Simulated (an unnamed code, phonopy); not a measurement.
# Be2C (Fm-3m): phonons against volume, part 3 of 4

Aim: how the vibrations of Be2C shift with volume, and the expansion that follows.

Experimental results on record:
- heat capacity C_P per formula unit 43.3 J/mol/K near room temperature (given in “High-Throughput Prediction of Finite-Temperature Properties using the Quasi-Harmonic Approximation”, 2016, arXiv:1603.06924)

unnamed code; DFT LDA, scalar-relativistic, plane waves, PAW.

So far, highest frequency (cm⁻¹): step 6 (lattice dynamics at this volume, V/V0 1) 990.

The database entry behind the starting cell differs from later determinations by our own check (0.1 to 0.3 % short, probably kX units), so it need not match the best structure at ambient conditions.

### Step 9. A cell at another volume, V/V0 0.985

Symmetry fixes every atom, so a single point at the scaled cell gives the energy and pressure of this member.

The cell differs from the one that the last finished run ended in (a 3.033 → 3.003 Å, b 3.033 → 3.003 Å, c 3.033 → 3.003 Å).

input.yaml

```yaml
crystal:
  lattice:
    - [0.0, 2.123411456, 2.123411456]
    - [2.123411456, 0.0, 2.123411456]
    - [2.123411456, 2.123411456, 0.0]
  atoms:
    - { symbol: Be, position: [0.25, 0.25, 0.25] }
    - { symbol: Be, position: [0.75, 0.75, 0.75] }
    - { symbol: C, position: [0.0, 0.0, 0.0] }
kpoints:
  mp_grid: { grid: [12, 12, 12] }
hamiltonian:
  xc: lda
scf:
  occupations: { method: fixed }
output:
  forces: true
  stress: true
  eigenvalues: true
```

Launch:

```console
> dft run input.yaml --threads 4 --pin off --max-ram 8192MiB --backend cpu --events-out ev --progress --plain --runs-dir out
```

Numbers of over 12 decimals in the logs are rounded to 6 here.

Log:

```text
[...]
Crystal: 3 atoms, lattice volume = 19.148 Å³
Basis set: ecut = 420 eV, 339 PW (Γ)
Bands: 8, of which v1, the nominal top of the filled ones, is band 4 counted from 1 (3 counted from 0)
Symmetry: 48 space group operations
[...]
k-points: 72 of 1728
[...]
Free energy (F): -420.353864 eV
[...]
Internal energy: -420.353864 eV  (E = F + TS)
E sigma→0 (E₀):  -420.353864 eV
Fermi energy:    10.040700 eV
[...]
--- Stress (GPa, compression-positive) ---
        3.364638       0.000000       0.000000
        0.000000       3.364638      -0.000000
        0.000000      -0.000000       3.364638
  P = ⅓ Tr σ = 3.3646 GPa (33.646 kbar)
--- Band table (eV; the first three rows and the last of 72) ---
[...]
[key lines of the parts left out:]
SCF converged after 6 iterations
```

It took 0.43 s on 4 threads of Arm Neoverse V1, shared host; peak memory 0.26 GiB.

The run ends at a pressure of 3.36 GPa.

### Step 10. Lattice dynamics at this volume, V/V0 0.985

Phonons at this volume give one point of F(V, T); meshes stay fixed along the series.

input.yaml, the sections that differ from step 9:

```yaml
output:
  eigenvalues: true
phonons:
  method: dfpt
  dielectric: true
  rigid_motions: translations
  qmesh: [4, 4, 4]
  temperatures: { t_max: 1000, t_step: 50 }
  qpath:
    path:
      - [[0.0, 0.0, 0.0], [0.5, 0.0, 0.5], [0.625, 0.25, 0.625]]
      - [[0.375, 0.375, 0.75], [0.0, 0.0, 0.0], [0.5, 0.5, 0.5], [0.5, 0.25, 0.75], [0.5, 0.0, 0.5]]
    npoints: 10
# crystal, kpoints, hamiltonian, scf: as in step 9
```

Log:

```text
[...]
Crystal: 3 atoms, lattice volume = 19.148 Å³
Basis set: ecut = 420 eV, 339 PW (Γ), exchange–correlation on 48×48×48 points (8 copies of the dense FFT grid, shifted against one another)
Bands: 8, of which v1, the nominal top of the filled ones, is band 4 counted from 1 (3 counted from 0)
Symmetry: 48 space group operations
[...]
ω (cm⁻¹)  modes    IR ((D/Å)²/amu)
[...]
979.12      1            29.3333
  optical modes at Γ + LO–TO along q̂ = [0.0000, 0.0000, 1.0000]:
      ω (cm⁻¹)  modes    IR ((D/Å)²/amu)
        692.04      2            58.6666
        735.11      3             0.0000
        979.12      1            29.3333
--- Phonons (arbitrary-q DFPT): 8 irreducible q on the 4×4×4 mesh ---
[...]
interpolated dispersion: 63 rows × 9 modes
[...]
[key lines of the parts left out:]
SCF converged after 6 iterations
Free energy (F): -420.353866 eV
Fermi energy:    10.040700 eV
```

The job ended after 59 s (4 threads; peak memory 1 GiB).

No mode is imaginary beyond numerical noise at the solved wavevectors. The highest zone-centre mode (no LO–TO term) moved by +1.8 % for a volume change of -1.5 %.

### Step 11. A cell at another volume, V/V0 1.03

Symmetry fixes every atom, so a single point at the scaled cell gives the energy and pressure of this member.

input.yaml, the sections that differ from step 10:

```yaml
crystal:
  lattice:
    - [0.0, 2.1552673713, 2.1552673713]
    - [2.1552673713, 0.0, 2.1552673713]
    - [2.1552673713, 2.1552673713, 0.0]
  atoms:
    - { symbol: Be, position: [0.25, 0.25, 0.25] }
    - { symbol: Be, position: [0.75, 0.75, 0.75] }
    - { symbol: C, position: [0.0, 0.0, 0.0] }
output:
  forces: true
  stress: true
  eigenvalues: true
# kpoints, hamiltonian, scf: as in step 10
# phonons: removed
```

Log:

```text
[...]
Crystal: 3 atoms, lattice volume = 20.023 Å³
Basis set: ecut = 420 eV, 387 PW (Γ)
Bands: 8, of which v1, the nominal top of the filled ones, is band 4 counted from 1 (3 counted from 0)
Symmetry: 48 space group operations
[...]
k-points: 72 of 1728
[...]
Free energy (F): -420.345562 eV
[...]
Internal energy: -420.345562 eV  (E = F + TS)
E sigma→0 (E₀):  -420.345562 eV
Fermi energy:    9.511796 eV
[...]
--- Stress (GPa, compression-positive) ---
       -6.081009       0.000000       0.000000
       -0.000000      -6.081009      -0.000000
        0.000000       0.000000      -6.081009
  P = ⅓ Tr σ = -6.0810 GPa (-60.810 kbar)
--- Band table (eV; the first three rows and the last of 72) ---
[...]
[key lines of the parts left out:]
SCF converged after 6 iterations
```

It took 0.42 s on 4 threads; peak memory 0.26 GiB; 1.2 s of CPU time.

The run ends at a pressure of -6.08 GPa.

### Step 12. Phonons, V/V0 1.03

Phonons at this volume give one point of F(V, T); meshes stay fixed along the series.

input.yaml, the sections that differ from step 11:

```yaml
output:
  eigenvalues: true
phonons:
  method: dfpt
  dielectric: true
  rigid_motions: translations
  qmesh: [4, 4, 4]
  temperatures: { t_max: 1000, t_step: 50 }
  qpath:
    path:
      - [[0.0, 0.0, 0.0], [0.5, 0.0, 0.5], [0.625, 0.25, 0.625]]
      - [[0.375, 0.375, 0.75], [0.0, 0.0, 0.0], [0.5, 0.5, 0.5], [0.5, 0.25, 0.75], [0.5, 0.0, 0.5]]
    npoints: 10
# crystal, kpoints, hamiltonian, scf: as in step 11
```

Log:

```text
[...]
Crystal: 3 atoms, lattice volume = 20.023 Å³
Basis set: ecut = 420 eV, 387 PW (Γ), exchange–correlation on 48×48×48 points (8 copies of the dense FFT grid, shifted against one another)
Bands: 8, of which v1, the nominal top of the filled ones, is band 4 counted from 1 (3 counted from 0)
Symmetry: 48 space group operations
[...]
ω (cm⁻¹)  modes    IR ((D/Å)²/amu)
[...]
934.32      1            30.1048
  optical modes at Γ + LO–TO along q̂ = [0.0000, 0.0000, 1.0000]:
      ω (cm⁻¹)  modes    IR ((D/Å)²/amu)
        639.30      2            60.2096
        697.02      3             0.0000
        934.32      1            30.1048
--- Phonons (arbitrary-q DFPT): 8 irreducible q on the 4×4×4 mesh ---
[...]
interpolated dispersion: 63 rows × 9 modes
[...]
[key lines of the parts left out:]
SCF converged after 7 iterations
Free energy (F): -420.345564 eV
Fermi energy:    9.511789 eV
```

Elapsed: 58 s, on 4 threads; peak memory 1 GiB.

LO-TO term included. The phonon branches at the labelled points (cm⁻¹):

| point | branch 1 | branch 2 | branch 3 | branch 4 | branch 5 | branch 6 | branch 7 | branch 8 | branch 9 |
| --- | --- | --- | --- | --- | --- | --- | --- | --- | --- |
| Γ | 0 | 0 | 0 | 639 | 639 | 697 | 697 | 697 | 934 |
| halfway | 292 | 292 | 535 | 578 | 644 | 644 | 701 | 701 | 956 |
| X | 405 | 405 | 425 | 612 | 612 | 721 | 721 | 777 | 955 |
| halfway | 410 | 417 | 440 | 604 | 645 | 716 | 719 | 772 | 932 |
| U | 411 | 449 | 489 | 582 | 690 | 710 | 722 | 755 | 880 |
| jump to K | 411 | 449 | 489 | 582 | 690 | 710 | 722 | 755 | 880 |
| halfway | 318 | 393 | 492 | 592 | 649 | 669 | 671 | 718 | 905 |
| Γ | 0 | 0 | 0 | 639 | 639 | 697 | 697 | 697 | 934 |
| halfway | 298 | 298 | 429 | 646 | 646 | 660 | 660 | 702 | 918 |
| L | 424 | 424 | 604 | 604 | 623 | 664 | 664 | 797 | 799 |
| halfway | 437 | 451 | 544 | 602 | 642 | 649 | 733 | 784 | 828 |
| W | 389 | 446 | 580 | 580 | 650 | 723 | 723 | 804 | 822 |
| halfway | 395 | 438 | 464 | 633 | 636 | 696 | 739 | 766 | 910 |
| X | 405 | 405 | 425 | 612 | 612 | 721 | 721 | 777 | 955 |

The phonon branches as a text plot (rows in cm⁻¹):

```
    944 |***************          **********                  ***
    903 |               **     ***          ***              *
    863 |                 *****                *            *
    823 |                                       *  *********
    783 |           *****   *                    ********* *  ***
    743 |         **     *** ***               **     **********
    703 |********************** ***************     **   * ******
    663 |  **  ***     **  **  ******     *******************
    622 |****** ********     *** *********   ******  **     *****
    582 |      *        *** *** *              *  **********
    542 |      **          *****              *     *****  *
    502 |        *        * *** *            *              **
    462 |    **   **    ****   *                    ********* *
    422 |           ********     *          *   ***** ***    ****
    381 |         ***       *** *             **         ******
    341 |   *   **             * ***       * *
    301 |      *                *           *
    261 |    **                  ***      **
    221 |  *                      ***
    181 |   *                       *    **
    141 |  *                        *    *
    100 | *                          *  *
     60 | *                          *  *
     20 |*                            **
         Γ           X  U|K            Γ         L        W     X
```

No mode is imaginary beyond numerical noise at the solved wavevectors. The highest zone-centre mode (no LO–TO term) moved by -3.5 % for a volume change of +3.0 %.

### Step 13. A cell at another volume, V/V0 0.97

Symmetry fixes every atom, so a single point at the scaled cell gives the energy and pressure of this member.

The cell differs from the one that the last finished run ended in (a 3.048 → 2.988 Å, b 3.048 → 2.988 Å, c 3.048 → 2.988 Å).

input.yaml, the sections that differ from step 12:

```yaml
crystal:
  lattice:
    - [0.0, 2.1125775356, 2.1125775356]
    - [2.1125775356, 0.0, 2.1125775356]
    - [2.1125775356, 2.1125775356, 0.0]
  atoms:
    - { symbol: Be, position: [0.25, 0.25, 0.25] }
    - { symbol: Be, position: [0.75, 0.75, 0.75] }
    - { symbol: C, position: [0.0, 0.0, 0.0] }
output:
  forces: true
  stress: true
  eigenvalues: true
# kpoints, hamiltonian, scf: as in step 12
# phonons: removed
```

Log:

```text
[...]
Crystal: 3 atoms, lattice volume = 18.857 Å³
Basis set: ecut = 420 eV, 339 PW (Γ)
Bands: 8, of which v1, the nominal top of the filled ones, is band 4 counted from 1 (3 counted from 0)
Symmetry: 48 space group operations
[...]
k-points: 72 of 1728
[...]
Free energy (F): -420.344479 eV
[...]
Internal energy: -420.344479 eV  (E = F + TS)
E sigma→0 (E₀):  -420.344479 eV
Fermi energy:    10.226134 eV
[...]
--- Stress (GPa, compression-positive) ---
        6.959567       0.000000       0.000000
       -0.000000       6.959567      -0.000000
       -0.000000       0.000000       6.959567
  P = ⅓ Tr σ = 6.9596 GPa (69.596 kbar)
--- Band table (eV; the first three rows and the last of 72) ---
[...]
[key lines of the parts left out:]
SCF converged after 6 iterations
```

It took 0.41 s on 4 threads; peak memory 0.26 GiB.

The run ends at a pressure of 6.96 GPa.

### Step 14. Phonons, V/V0 0.97

The same q-mesh and k-mesh are kept at every volume, so that much of their error can cancel in the differences.

input.yaml, the sections that differ from step 13:

```yaml
output:
  eigenvalues: true
phonons:
  method: dfpt
  dielectric: true
  rigid_motions: translations
  qmesh: [4, 4, 4]
  temperatures: { t_max: 1000, t_step: 50 }
  qpath:
    path:
      - [[0.0, 0.0, 0.0], [0.5, 0.0, 0.5], [0.625, 0.25, 0.625]]
      - [[0.375, 0.375, 0.75], [0.0, 0.0, 0.0], [0.5, 0.5, 0.5], [0.5, 0.25, 0.75], [0.5, 0.0, 0.5]]
    npoints: 10
# crystal, kpoints, hamiltonian, scf: as in step 13
```

Log:

```text
[...]
Crystal: 3 atoms, lattice volume = 18.857 Å³
Basis set: ecut = 420 eV, 339 PW (Γ), exchange–correlation on 40×40×40 points (8 copies of the dense FFT grid, shifted against one another)
Bands: 8, of which v1, the nominal top of the filled ones, is band 4 counted from 1 (3 counted from 0)
Symmetry: 48 space group operations
[...]
ω (cm⁻¹)  modes    IR ((D/Å)²/amu)
[...]
994.79      1            29.0720
  optical modes at Γ + LO–TO along q̂ = [0.0000, 0.0000, 1.0000]:
      ω (cm⁻¹)  modes    IR ((D/Å)²/amu)
        710.32      2            58.1439
        748.50      3             0.0000
        994.79      1            29.0720
--- Phonons (arbitrary-q DFPT): 8 irreducible q on the 4×4×4 mesh ---
[...]
interpolated dispersion: 63 rows × 9 modes
[...]
[key lines of the parts left out:]
SCF converged after 7 iterations
Free energy (F): -420.344483 eV
Fermi energy:    10.226126 eV
```

Elapsed: 52 s, on 4 threads; peak memory 0.99 GiB.

No mode is imaginary beyond numerical noise at the solved wavevectors. The highest zone-centre mode (no LO–TO term) moved by +3.7 % for a volume change of -3.0 %.

### Step 15. Single point at a scaled cell, V/V0 1.05

Symmetry fixes every atom, so a single point at the scaled cell gives the energy and pressure of this member.

input.yaml, the sections that differ from step 14:

```yaml
crystal:
  lattice:
    - [0.0, 2.1691279925, 2.1691279925]
    - [2.1691279925, 0.0, 2.1691279925]
    - [2.1691279925, 2.1691279925, 0.0]
  atoms:
    - { symbol: Be, position: [0.25, 0.25, 0.25] }
    - { symbol: Be, position: [0.75, 0.75, 0.75] }
    - { symbol: C, position: [0.0, 0.0, 0.0] }
output:
  forces: true
  stress: true
  eigenvalues: true
# kpoints, hamiltonian, scf: as in step 14
# phonons: removed
```

Log:

```text
[...]
Crystal: 3 atoms, lattice volume = 20.412 Å³
Basis set: ecut = 420 eV, 411 PW (Γ)
Bands: 8, of which v1, the nominal top of the filled ones, is band 4 counted from 1 (3 counted from 0)
Symmetry: 48 space group operations
[...]
k-points: 72 of 1728
[...]
Free energy (F): -420.326402 eV
[...]
Internal energy: -420.326402 eV  (E = F + TS)
E sigma→0 (E₀):  -420.326402 eV
Fermi energy:    9.289734 eV
[...]
--- Stress (GPa, compression-positive) ---
       -9.705147       0.000000      -0.000000
        0.000000      -9.705147      -0.000000
       -0.000000       0.000000      -9.705147
  P = ⅓ Tr σ = -9.7051 GPa (-97.051 kbar)
--- Band table (eV; the first three rows and the last of 72) ---
[...]
[key lines of the parts left out:]
SCF converged after 6 iterations
```

Elapsed: 0.43 s, on 4 threads; peak memory 0.26 GiB; 1.2 s of CPU time.

The run ends at a pressure of -9.71 GPa.

### Step 16. Lattice dynamics at this volume, V/V0 1.05

The same q-mesh and k-mesh are kept at every volume, so that much of their error can cancel in the differences.

input.yaml, the sections that differ from step 15:

```yaml
output:
  eigenvalues: true
phonons:
  method: dfpt
  dielectric: true
  rigid_motions: translations
  qmesh: [4, 4, 4]
  temperatures: { t_max: 1000, t_step: 50 }
  qpath:
    path:
      - [[0.0, 0.0, 0.0], [0.5, 0.0, 0.5], [0.625, 0.25, 0.625]]
      - [[0.375, 0.375, 0.75], [0.0, 0.0, 0.0], [0.5, 0.5, 0.5], [0.5, 0.25, 0.75], [0.5, 0.0, 0.5]]
    npoints: 10
# crystal, kpoints, hamiltonian, scf: as in step 15
```

Log:

```text
[...]
Crystal: 3 atoms, lattice volume = 20.412 Å³
Basis set: ecut = 420 eV, 411 PW (Γ), exchange–correlation on 48×48×48 points (8 copies of the dense FFT grid, shifted against one another)
Bands: 8, of which v1, the nominal top of the filled ones, is band 4 counted from 1 (3 counted from 0)
Symmetry: 48 space group operations
[...]
ω (cm⁻¹)  modes    IR ((D/Å)²/amu)
[...]
915.43      1            30.4445
  optical modes at Γ + LO–TO along q̂ = [0.0000, 0.0000, 1.0000]:
      ω (cm⁻¹)  modes    IR ((D/Å)²/amu)
        616.82      2            60.8889
        681.02      3             0.0000
        915.43      1            30.4445
--- Phonons (arbitrary-q DFPT): 8 irreducible q on the 4×4×4 mesh ---
[...]
interpolated dispersion: 63 rows × 9 modes
[...]
[key lines of the parts left out:]
SCF converged after 6 iterations
Free energy (F): -420.326404 eV
Fermi energy:    9.289733 eV
```

Wall time 60 s (4 threads); peak memory 1 GiB; 3.8 min of CPU time.

No mode is imaginary beyond numerical noise at the solved wavevectors. The highest zone-centre mode (no LO–TO term) moved by -5.7 % for a volume change of +5.0 %.

### Step 17. Mode Grüneisen parameters

This step: DFT LDA, scalar-relativistic, plane waves, PAW (phonopy 4.10.0).

Numbers from this step:

| Property | Result |
| --- | --- |
| share of modes with a negative Grüneisen parameter | 0 |

Mean Grüneisen, by row:

| T (K) | heat-capacity-weighted mean | root mean square |
| --- | --- | --- |
| 50 | 1.095 | 1.133 |
| 100 | 1.217 | 1.258 |
| 200 | 1.261 | 1.295 |
| 300 | 1.26 | 1.292 |
| 500 | 1.254 | 1.286 |
| 800 | 1.251 | 1.282 |

(Part 3 of 4 ends here.)

[Logs are printed without paths, hosts, clocks, repeated set-up lines and the standing remarks that a program may print on its own settings, such as how far it seeks lower states.]

[Hosts, paths, dates, database ids (printed as entryN), source tags and the programs' standing remarks are cut or masked in the printed files.]

[A step with changed settings may run another functional than the one named; its input shows which.]

[Of the runs on displaced cells, only some may be shown.]
